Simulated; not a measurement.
## Collinear magnetic orders of Co in P-3m1, not its usual structure

A self-consistent run ends on one state, which hangs on the start. Several orders of Co in P-3m1, not its usual structure are therefore started and their energies compared.

Method: PBEsol; plane-wave spin-polarised DFT, collinear, default PAW files, self-consistent single point.

This is a report of a sequence of runs, with most program output left out.

This is not the structure that Co takes at ambient pressure and room temperature; it is a model or a phase of other conditions.

**1. The structure**

Symmetry: P-3m1, No. 164, trigonal system. Conventional cell: a = 2.487 Å, b = 2.487 Å, c = 4.063 Å, α = 90.00°, β = 90.00°, γ = 120.00°. Nearest to Co lie 12 Co at 2.42 to 2.55 Å.

**2. Order 1, typed as ferro ++**

The first start has every moment pointing the same way.

input.yaml

```yaml
crystal:
  lattice:
    - [2.4873648738, 0.0, 0.0]
    - [-1.2436824369, 2.1541211692, 0.0]
    - [0.0, 0.0, 4.0632895034]
  atoms:
    - { symbol: Co, position: [0.66666667, 0.33333333, 0.259861], spin: 2.0 }
    - { symbol: Co, position: [0.33333333, 0.66666667, 0.740139], spin: 2.0 }
magnetization:
  spin_polarized: true
kpoints:
  mp_grid: { grid: [16, 16, 8] }
hamiltonian:
  xc: pbesol
scf:
  occupations: { method: fermi_dirac, width: 0.1 }
  lower_state_search: "off"
checkpoint:
  write: ground.run
  compress: false
  write_wavefunctions: false
  write_every: 100000
```

The run is started by

```
> dft run input.yaml --threads 4 --pin off --max-ram 8192MiB --backend cpu --events-out ev --progress --plain --runs-dir out
```

The job ended after 4.1 s (4 threads of Arm Neoverse V2, shared host; peak memory 0.4 GiB; 14 s of CPU time).

Site moment by atom:

```csv
atom,site moment (μB)
Co1,1.67
Co2,1.67
```

The run ends ferromagnetic, with moments up to 1.67 μB.

**3. Run 2 (antiferro +−)**

Now an order with opposed moments, at the same cutoff and smearing.

Edit input.yaml of step 2 so:

```diff
@@ -7,3 +7,3 @@
     - { symbol: Co, position: [0.66666667, 0.33333333, 0.259861], spin: 2.0 }
-    - { symbol: Co, position: [0.33333333, 0.66666667, 0.740139], spin: 2.0 }
+    - { symbol: Co, position: [0.33333333, 0.66666667, 0.740139], spin: -2.0 }
 magnetization:
```

Run time: 13 s. Hardware: 4 threads; peak memory 0.46 GiB.

Site moment by atom:

```csv
atom,site moment (μB)
Co1,0.684
Co2,-0.684
```

The run ends antiferromagnetic, with moments up to 0.684 μB, 196 meV an atom above the first run in free energy.

**4. Start 3: antiferro q=(0,0,1/2) +−+−**

Wavevectors q are in fractions of the reciprocal vectors of the first cell as typed.

This order needs a doubled cell of 4 atoms.

input.yaml, the sections that differ from step 3:

```yaml
crystal:
  lattice:
    - [2.4873648738, 0.0, 0.0]
    - [-1.2436824369, 2.1541211692, 0.0]
    - [0.0, 0.0, 8.1265790068]
  atoms:
    - { symbol: Co, position: [0.66666667, 0.33333333, 0.1299305], spin: 2.0 }
    - { symbol: Co, position: [0.66666667, 0.33333333, 0.6299305], spin: -2.0 }
    - { symbol: Co, position: [0.33333333, 0.66666667, 0.3700695], spin: 2.0 }
    - { symbol: Co, position: [0.33333333, 0.66666667, 0.8700695], spin: -2.0 }
kpoints:
  mp_grid: { grid: [16, 16, 4] }
# magnetization, hamiltonian, scf, checkpoint: as in step 3
```

Wall time 3.8 s (4 threads); peak memory 0.52 GiB; 14 s of CPU time.

Site moment by atom:

```csv
atom,site moment (μB)
Co1,1.50
Co2,-1.50
Co3,1.50
Co4,-1.50
```

The run ends antiferromagnetic, with moments up to 1.50 μB, 91.4 meV an atom above the first run in free energy.

**5. Start 4: antiferro q=(0,1/2,1/2) +−−+**

A self-consistent run from these starting moments shows which magnetic state they lead to.

The cell is doubled to 4 atoms to hold this order.

This run holds the same structure in another cell (b 2.487 → 4.975 Å, c 8.127 → 4.764 Å, α 90.0 → 58.5°, β 90.0 → 105.1°).

input.yaml, the sections that differ from step 4:

```yaml
crystal:
  lattice:
    - [2.4873648738, 0.0, 0.0]
    - [-2.4873648738, 4.3082423384, 0.0]
    - [-1.2436824369, 2.1541211692, 4.0632895034]
  atoms:
    - { symbol: Co, position: [0.66666667, 0.036736165, 0.259861], spin: 2.0 }
    - { symbol: Co, position: [0.66666667, 0.536736165, 0.259861], spin: -2.0 }
    - { symbol: Co, position: [0.33333333, 0.963263835, 0.740139], spin: -2.0 }
    - { symbol: Co, position: [0.33333333, 0.463263835, 0.740139], spin: 2.0 }
kpoints:
  mp_grid: { grid: [15, 15, 15] }
# magnetization, hamiltonian, scf, checkpoint: as in step 4
```

It took 44 s on 4 threads; peak memory 2 GiB; 2.9 min of CPU time.

The run ends antiferromagnetic, with moments up to 0.570 μB, 195 meV an atom above the first run in free energy.

**6. Run 5 (antiferro q=(0,1/2,0) +−−+)**

The cell is doubled to 4 atoms to hold this order.

This run holds the same structure in another cell (c 4.764 → 4.063 Å, α 58.5 → 90.0°, β 105.1 → 90.0°).

input.yaml, the sections that differ from step 5:

```yaml
crystal:
  lattice:
    - [2.4873648738, 0.0, 0.0]
    - [-2.4873648738, 4.3082423384, 0.0]
    - [0.0, 0.0, 4.0632895034]
  atoms:
    - { symbol: Co, position: [0.66666667, 0.166666665, 0.259861], spin: 2.0 }
    - { symbol: Co, position: [0.66666667, 0.666666665, 0.259861], spin: -2.0 }
    - { symbol: Co, position: [0.33333333, 0.333333335, 0.740139], spin: -2.0 }
    - { symbol: Co, position: [0.33333333, 0.833333335, 0.740139], spin: 2.0 }
kpoints:
  mp_grid: { grid: [16, 8, 8] }
# magnetization, hamiltonian, scf, checkpoint: as in step 5
```

Run time: 19 s. Hardware: 4 threads; peak memory 0.86 GiB; 74 s of CPU time.

The run ends non-magnetic by the rule used here (no moment over 0.15 μB; the largest is 0.000), 197 meV an atom above the first run in free energy.

**7. Run 6 (antiferro q=(0,1/2,1/2) +−+−)**

This order needs a doubled cell of 4 atoms.

input.yaml, the sections that differ from step 6:

```yaml
crystal:
  lattice:
    - [2.4873648738, 0.0, 0.0]
    - [-2.4873648738, 4.3082423384, 0.0]
    - [-1.2436824369, 2.1541211692, 4.0632895034]
  atoms:
    - { symbol: Co, position: [0.66666667, 0.036736165, 0.259861], spin: 2.0 }
    - { symbol: Co, position: [0.66666667, 0.536736165, 0.259861], spin: -2.0 }
    - { symbol: Co, position: [0.33333333, 0.963263835, 0.740139], spin: 2.0 }
    - { symbol: Co, position: [0.33333333, 0.463263835, 0.740139], spin: -2.0 }
kpoints:
  mp_grid: { grid: [15, 15, 15] }
# magnetization, hamiltonian, scf, checkpoint: as in step 6
```

The job ended after 42 s (4 threads; peak memory 2 GiB; 2.7 min of CPU time).

The run ends antiferromagnetic, with moments up to 0.610 μB, 194 meV an atom above the first run in free energy.

Between step 5 and this run (start moments [2.0, -2.0, 2.0, -2.0] μB and initial order antiferro q=(0,1/2,1/2) +-+-) the value for the largest site moment moves from 0.570 μB to 0.610 μB (+7 %).

**8. Ranking**

Lowest of the starts tried; no proof of the ground state; «order kept» is no where a typed moment turned over or fell under 0.15 μB. Ranking, by row:

```csv
typed order,final state,order kept,energy over the lowest (meV an atom),energy (meV a magnetic atom),largest moment (μB),net moment (μB a cell),atoms
ferro ++,ferromagnetic,yes,0,0,1.669,3.199,2
"antiferro q=(0,0,1/2) +-+-",antiferromagnetic,yes,91.37,91.37,1.505,0,4
"antiferro q=(0,1/2,1/2) +-+-",antiferromagnetic,yes,194,194,0.61,0,4
"antiferro q=(0,1/2,1/2) +--+",antiferromagnetic,yes,194.9,194.9,0.57,0,4
antiferro +-,antiferromagnetic,yes,195.7,195.7,0.684,0,2
"antiferro q=(0,1/2,0) +--+",non-magnetic,no,197,197,0,0,4
```

**9. Do the couplings give these energies?**

Couplings from a run on the lowest state (constrained moments), the nearest shells, then any above a tenth of the largest J:

```csv
pair,distance (Å),mean J (meV),range within the shell (meV)
Co–Co,2.42,25.3,0
Co–Co,2.49,17.4,0
Co–Co,2.55,13.7,0
Co–Co,3.47,2.76,0
Co–Co,3.56,0.904,0
Co–Co,4.06,4.24,0
Co–Co,4.27,1.06,0
Co–Co,4.31,1.38,0
```

With E = −Σ J e·e over ordered pairs, summed pair by pair out to 7.89 Å, the orders cost (meV a magnetic atom):

```csv
typed order,self-consistent,from the couplings
ferro ++,0.0,0.0
"antiferro q=(0,0,1/2) +-+-",91.4,90.3
"antiferro q=(0,1/2,1/2) +-+-",194.0,292.6
"antiferro q=(0,1/2,1/2) +--+",194.9,300.0
antiferro +-,195.7,274.1
```

**10. Outcome**

```
lowest state found                : ferromagnetic (typed ferro ++)
largest site moment in that state : 1.67 μB
net moment a cell in that state   : 3.2 μB
next state                        : antiferromagnetic, 91.4 meV a magnetic atom higher
```

What this shows: Of the runs that finished, the ferromagnetic state from the start «ferro ++» lies lowest, with moments up to 1.67 μB, 91 meV a magnetic atom below the next, an antiferromagnetic state. 1 of 6 starts lost or turned typed moments, so their energies belong to the state reached, not the one typed. The couplings rank the orders otherwise than the self-consistent runs; why was not tested.

What this leaves open: The k meshes of the cells are not all equivalent, which blurs small differences. Only free energies at a smearing of 0.1 eV are compared; with states at the Fermi level the differences shift at zero width. Only 6 distinct end states were reached, which is no proof of the ground state: further patterns and wavevectors are not in the ranking. The cell is a computed entry of a database, at its computed volume; whether it is the phase that this substance takes at low temperature was not checked, so the results belong to this structure alone. The program's own search for lower states was off in the run that this rests on.

[Logs and program files are shortened in this print: banners, set-up blocks, solver, clock and traceback lines can be left out without a mark of their own.]

[Logs are printed without paths, hosts, clocks, repeated set-up lines and the standing remarks that a program may print on its own settings, such as how far it seeks lower states.]

[Hosts, paths, dates, database ids (printed as entryN), source tags and the programs' standing remarks are cut or masked in the printed files.]

[Where a cell is said to come from a database of computed structures, the database is the Materials Project.]
